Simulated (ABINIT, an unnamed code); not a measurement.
# BAs (F-43m): G0W0 on several meshes in ABINIT

Wanted: mesh dependence and cost of G0W0 for BAs (F-43m).

Calculated with ABINIT 10.8.3; PBE and many-body steps on it, plane waves.

This is a report of a sequence of runs, with most program output left out.

## (1) Set-up

It takes space group F-43m (No. 216, cubic). The conventional cell has a = 4.777 Å, b = 4.777 Å, c = 4.777 Å, α = 90.00°, β = 90.00°, γ = 90.00°. Nearest to B lie 4 As at 2.07 Å. As has 4 B at 2.07 Å nearest. Farther neighbours are not listed.

Structure file:

```cif
data_structure
_symmetry_space_group_name_H-M 'P 1'
_symmetry_Int_Tables_number 1
_cell_length_a 3.3778
_cell_length_b 3.3778
_cell_length_c 3.3778
_cell_angle_alpha 60.000
_cell_angle_beta 60.000
_cell_angle_gamma 60.000
_cell_volume 27.25
loop_
_atom_site_label
_atom_site_type_symbol
_atom_site_fract_x
_atom_site_fract_y
_atom_site_fract_z
_atom_site_occupancy
B1 B 0.00000 0.00000 0.00000 1
As2 As 0.25000 0.25000 0.25000 1
```

The cell and positions come from the Crystallography Open Database and are kept as given unless a step says otherwise.

## (2) Empty states on the mesh, 6×6×6 mesh, 516 bands

This step: ABINIT 10.8.3; DFT, PBE, plane waves, norm-conserving pseudopotentials.

The sums over transitions need many empty states on a uniform mesh; this step solves for them.

Input file run.abi:

```
acell 3*1.0 Angstrom
rprim 
  -0.000000000000 2.388500000000 2.388500000000
  2.388500000000 -0.000000000000 2.388500000000
  2.388500000000 2.388500000000 -0.000000000000
ntypat 2
znucl 5 33
natom 2
typat 1 2
xred 
  0.000000000000 0.000000000000 0.000000000000
  0.250000000000 0.250000000000 0.250000000000
pp_dirpath "pseudos"
pseudos "B.upf, As.upf"
ecut 44
ngkpt 6 6 6
nshiftk 1
shiftk 0 0 0
kptopt 1
chksymbreak 0
irdden 1
istwfk *1
nband 516
prtvol 0
optdriver 6
gwr_task "HDIAGO"
paral_kgb 0
occopt 1
indata_prefix "in"
outdata_prefix "out"
tmpdata_prefix "tmp"
```

On the command line:

```sh
> OMP_NUM_THREADS=1 mpirun -n 4 abinit run.abi > log
```

The job ended after 65 s (4 MPI ranks of Intel Xeon Platinum 8375C at 2.90GHz (Ice Lake), shared host; peak memory 1.8 GiB).

Numbers from this step:

```yaml
gap: 1.293 eV
k_of_the_valence_top: 0, 0, 0
k_of_the_conduction_bottom: 0.3333, 0.3333, 0
least_direct_gap: 3.289 eV
k_points_computed: 16
lowest_point_of_the_top_converged_band_above_the_valence_top: 374.9317 eV
```

On this mesh the gap is 1.293 eV.

The density comes from a self-consistent run that is not shown.

## (3) Screening, 6×6×6 mesh, 214 bands, screening to 283 eV

The RPA dielectric matrix is built and inverted for each q.

This step: RPA screening on PBE, plane waves, norm-conserving pseudopotentials.

Edit run.abi of step 2 so:

```diff
@@ -20,10 +20,11 @@
 chksymbreak 0
-irdden 1
 istwfk *1
-nband 516
-prtvol 0
-optdriver 6
-gwr_task "HDIAGO"
-paral_kgb 0
 occopt 1
+irdwfk 1
+optdriver 3
+nband 214
+ecuteps 10.4
+inclvkb 2
+awtr 1
+symchi 1
 indata_prefix "in"
```

Wall time 8.4 min (4 MPI ranks); peak memory 1.9 GiB.

This step gave:

* ε∞ with local fields, on this mesh, along the program's q direction: 10.51
* the same without local fields: 11.52
* plasma frequency: 36.27 eV
* plane waves in the screening matrix: 283

Local fields lower ε∞ by 9 %.

## (4) 6×6×6

The self-energy is evaluated for the states that the input lists, and the levels follow from it, in one-shot runs by the linearised quasiparticle equation.

This step: G0W0 on PBE, plane waves, norm-conserving pseudopotentials.

Edit run.abi of step 3 so:

```diff
@@ -23,8 +23,17 @@
 irdwfk 1
-optdriver 3
+optdriver 4
 nband 214
+gwcalctyp 0
+ecutsigx 44
+symsigma 1
+nkptgw 2
+kptgw 
+  0.0000000000 0.0000000000 0.0000000000
+  0.3333333333 0.3333333333 0.0000000000
+bdgw 
+  11 16
+  12 15
 ecuteps 10.4
-inclvkb 2
-awtr 1
-symchi 1
+irdscr 1
+ppmodel 1
 indata_prefix "in"
```

It took 64 s on 4 MPI ranks; peak memory 1.8 GiB.

Numbers from this step:

```
G0W0 gap on the points computed              : 1.932 eV
starting gap on the mesh                     : 1.293 eV
k of the valence top                         : 0, 0, 0
k of the conduction bottom                   : 0.3333, 0.3333, 0
Z at the valence top                         : 0.807
Z at the conduction bottom                   : 0.817
least direct G0W0 gap on the computed points : 4.159 eV
```

The gap on the mesh goes from 1.29 eV to 1.93 eV, a correction of +0.64 eV.

## (5) Empty states on the mesh, 4×4×4 mesh, 222 bands

This step: DFT, PBE, plane waves, norm-conserving pseudopotentials.

Edit run.abi of step 4 so:

```diff
@@ -15,3 +15,3 @@
 ecut 44
-ngkpt 6 6 6
+ngkpt 4 4 4
 nshiftk 1
@@ -20,20 +20,10 @@
 chksymbreak 0
+irdden 1
 istwfk *1
+nband 222
+prtvol 0
+optdriver 6
+gwr_task "HDIAGO"
+paral_kgb 0
 occopt 1
-irdwfk 1
-optdriver 4
-nband 214
-gwcalctyp 0
-ecutsigx 44
-symsigma 1
-nkptgw 2
-kptgw 
-  0.0000000000 0.0000000000 0.0000000000
-  0.3333333333 0.3333333333 0.0000000000
-bdgw 
-  11 16
-  12 15
-ecuteps 10.4
-irdscr 1
-ppmodel 1
 indata_prefix "in"
```

It took 33 s on 4 MPI ranks; peak memory 1.7 GiB.

This step gave:

* gap: 1.453 eV
* k of the valence top: 0, 0, 0
* k of the conduction bottom: 0.5, 0.5, 0
* least direct gap: 3.289 eV
* k points computed: 8
* lowest point of the top converged band, above the valence top: 202.4256 eV

On this mesh the gap is 1.453 eV.

## (6) Screening, 4×4×4 mesh, 214 bands, screening to 283 eV

This step: RPA screening on PBE, plane waves, norm-conserving pseudopotentials.

Edit run.abi of step 5 so:

```diff
@@ -20,10 +20,11 @@
 chksymbreak 0
-irdden 1
 istwfk *1
-nband 222
-prtvol 0
-optdriver 6
-gwr_task "HDIAGO"
-paral_kgb 0
 occopt 1
+irdwfk 1
+optdriver 3
+nband 214
+ecuteps 10.4
+inclvkb 2
+awtr 1
+symchi 1
 indata_prefix "in"
```

The job ended after 67 s (4 MPI ranks; peak memory 1.1 GiB; 4.5 min of CPU time).

This step gave:

```
ε∞ with local fields, on this mesh, along the program's q direction : 14.00
the same without local fields                                       : 15.31
plasma frequency                                                    : 36.27 eV
plane waves in the screening matrix                                 : 283
```

## (7) 4×4×4

This step: G0W0 on PBE, plane waves, norm-conserving pseudopotentials.

Edit run.abi of step 6 so:

```diff
@@ -23,8 +23,17 @@
 irdwfk 1
-optdriver 3
+optdriver 4
 nband 214
+gwcalctyp 0
+ecutsigx 44
+symsigma 1
+nkptgw 2
+kptgw 
+  0.0000000000 0.0000000000 0.0000000000
+  0.5000000000 0.5000000000 0.0000000000
+bdgw 
+  11 16
+  12 15
 ecuteps 10.4
-inclvkb 2
-awtr 1
-symchi 1
+irdscr 1
+ppmodel 1
 indata_prefix "in"
```

Elapsed: 25 s, on 4 MPI ranks; peak memory 1.1 GiB; 98 s of CPU time.

Numbers from this step:

| Item | Value |
| --- | --- |
| G0W0 gap on the points computed | 2.005 eV |
| starting gap on the mesh | 1.453 eV |
| k of the valence top | 0, 0, 0 |
| k of the conduction bottom | 0.5, 0.5, 0 |
| Z at the valence top | 0.808 |
| Z at the conduction bottom | 0.818 |
| least direct G0W0 gap on the computed points | 4.145 eV |

Against G0W0 in ABINIT (6×6×6 mesh, 214 bands, screening to 283 eV, Godby-Needs plasmon pole), the gap moves by +0.073 eV.

## (8) The runs together

Times are wall times on 4 MPI ranks of Intel Xeon Platinum 8375C at 2.90GHz (Ice Lake), shared host, good to a factor of about two. A run's time includes the screening step that it read.

```tsv
run	mesh	bands	screening cutoff (eV)	DFT gap (eV)	gap on the mesh (eV)	direct (eV)	ε∞ used	time
6×6×6	6×6×6	214	283	1.293	1.932	4.159	10.51	9.5 min
4×4×4	4×4×4	214	283	1.453	2.005	4.145	14.00	92 s
```

## (9) Outcome

| Quantity | Value |
| --- | --- |
| 6×6×6 | 1.932 eV |
| 4×4×4 | 2.005 eV |
| known limits | not at the basis limit; no spin-orbit coupling; coarse k mesh |

What this shows: 4×4×4: +0.073 eV against 6×6×6, +0.160 eV of it in the start. Bands and cutoff are finite, so the gap is not at the basis limit. The miss can reach some tenths of an eV and take either sign; the mesh is an error of its own. In the G0W0 runs levels were corrected at 2 k points alone, so a gap called «on the mesh» is the least over those, and an edge elsewhere would be missed. A denser mesh or path gives a starting gap of 1.21 eV: the GW mesh misses a band edge, so its gaps are not the fundamental one. The many-body steps are scalar-relativistic: spin-orbit coupling is not in them.

[Paths, hosts, dates, memory and timing lines, banners, echoed tables and standing remarks are left out of the program output.]

[Logs are printed without paths, hosts, clocks, repeated set-up lines and the standing remarks that a program may print on its own settings, such as how far it seeks lower states.]

[Runs of the session that timed out or met a known fault of the program may be left out.]

[Hosts, paths, dates, database ids (printed as entryN), source tags and the programs' standing remarks are cut or masked in the printed files.]

[G0W0 gaps are taken among the corrected bands and points alone; a level outside them can change the order at an edge.]

[Where the unnamed code stands beside ABINIT at settings called matched, ABINIT's density can come from a denser mesh and the files from another edition; pairs whose starting gaps differed by over 0.03 eV were left out, so agreement reads better than it is.]
